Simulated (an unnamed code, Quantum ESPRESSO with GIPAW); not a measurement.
# Which form of BN? 11B NMR of its polymorphs

All values are calculated: GIPAW with PBEsol, plane-wave PAW files from pslibrary 1.0.0 recipes, without spin-orbit coupling (Quantum ESPRESSO with GIPAW, a patched development version); field gradients by the unnamed code, PAW set soft_1. To turn shieldings into shifts, lines fitted to measured solids are used. 11B: δ = (95.3 − σ) / 1.024, zero at BF3.Et2O, fitted to 5 measured values, from BN, Ca(BH4)2, CaSi2B2O8 and LiBH4, with a scatter of 1.9 ppm r.m.s., with σ taken with the shape term of a sphere. Kinds of site that fitted badly were split off after the misses were seen, so the scatter is that of the points kept. Spans are on the shift scale, from tensors without the shape term.

Some cells are computed entries of the Materials Project and may be hypothetical forms.

3 structures of BN from crystal databases, some of which may be hypothetical or stable only far from ambient conditions:

```
form  space group  atoms in the primitive cell     its edges (Å)       geometry        B sites
   A          R3m                            2  3.67, 3.67, 3.67       as given   BN3 (1 atom)
   B     P4_2/mnm                            8  4.42, 4.42, 2.55       as given  BN4 (4 atoms)
   C         Fmm2                            2  2.51, 2.51, 3.27  atoms relaxed   BN3 (1 atom)
```

One of them gives these 11B lines:

| δ_iso (ppm) | relative area | span (ppm) | \|C_Q\| (MHz) | η_Q |
| --- | --- | --- | --- | --- |
| 1.6 | 1 | 12.5 | 0.43 | 0.47 |

Simulated spectrum: 11B fast MAS, 7.05 T (96.3 MHz), central transition to second order, lines broadened by 0.5 ppm; rigid lattice, with dipolar and J couplings and satellite transitions left out.

δ (ppm), intensity and a bar:
```
     3.55       0.00 
     3.39       0.00 
     3.22       0.00 
     3.05       0.01 
     2.90       0.01 
     2.73       0.01 
     2.57       0.01 
     2.41       0.01 
     2.25       0.02 
     2.08       0.02 #
     1.93       0.04 #
     1.76       0.11 ###
     1.59       0.28 ########
     1.43       0.56 #################
     1.28       0.82 #########################
     1.11       0.98 ##############################
     1.04       1.00 ##############################
     0.94       0.97 #############################
     0.79       0.81 ########################
     0.62       0.56 #################
     0.46       0.32 ##########
     0.30       0.17 #####
     0.14       0.08 ##
    -0.03       0.04 #
    -0.20       0.02 #
    -0.35       0.01 
    -0.52       0.01 
    -0.68       0.01 
    -0.84       0.01 
    -1.00       0.01 
    -1.17       0.00 
    -1.32       0.00 
    -1.49       0.00 
    -1.65       0.00 
    -1.81       0.00
```

Most prominent maxima (ppm: height): 1.04: 1.00.

**Question.** Which form is it?

Form B (P4_2/mnm). The calculated lines of all forms:

```csv
form,δ_iso (ppm),relative area,span (ppm),|C_Q| (MHz),η_Q
A,26.5,1,36.5,2.81,0.00
B,1.6,1,12.5,0.43,0.47
C,26.6,1,37.7,2.79,0.00
```

What tells it apart: from A, the position, 24.9 ppm apart in the mean, several times the scatter of the reference line; from C, the position, 25.1 ppm apart in the mean, several times the scatter of the reference line.

Wall times in the study that this comes from, which may hold more runs than are used here (PBEsol, BN), on shared hosts:

| program | run | atoms | k-mesh | cutoff | hardware | wall time |
| --- | --- | --- | --- | --- | --- | --- |
| unnamed code | SCF and fields at the nuclei | 2 | 11×11×11 | 420 eV | 4 threads of Arm Neoverse V1 | 3.1 s |
| unnamed code | SCF and fields at the nuclei | 8 | 4×4×7 | 420 eV | 4 threads of Arm Neoverse V1 | 1 s |
| unnamed code | SCF and fields at the nuclei | 2 | 8×8×8 | 420 eV | 4 threads of Arm Neoverse V1 | 1 s |

Each time is that of one step. Some steps read the files of earlier runs, which need not all be listed here.

[Logs are printed without paths, hosts, clocks, repeated set-up lines and the standing remarks that a program may print on its own settings, such as how far it seeks lower states.]

[Hosts, paths, dates, database ids (printed as entryN), source tags and the programs' standing remarks are cut or masked in the printed files.]

[This study's Quantum ESPRESSO runs used a patched development version (8.0dev).]
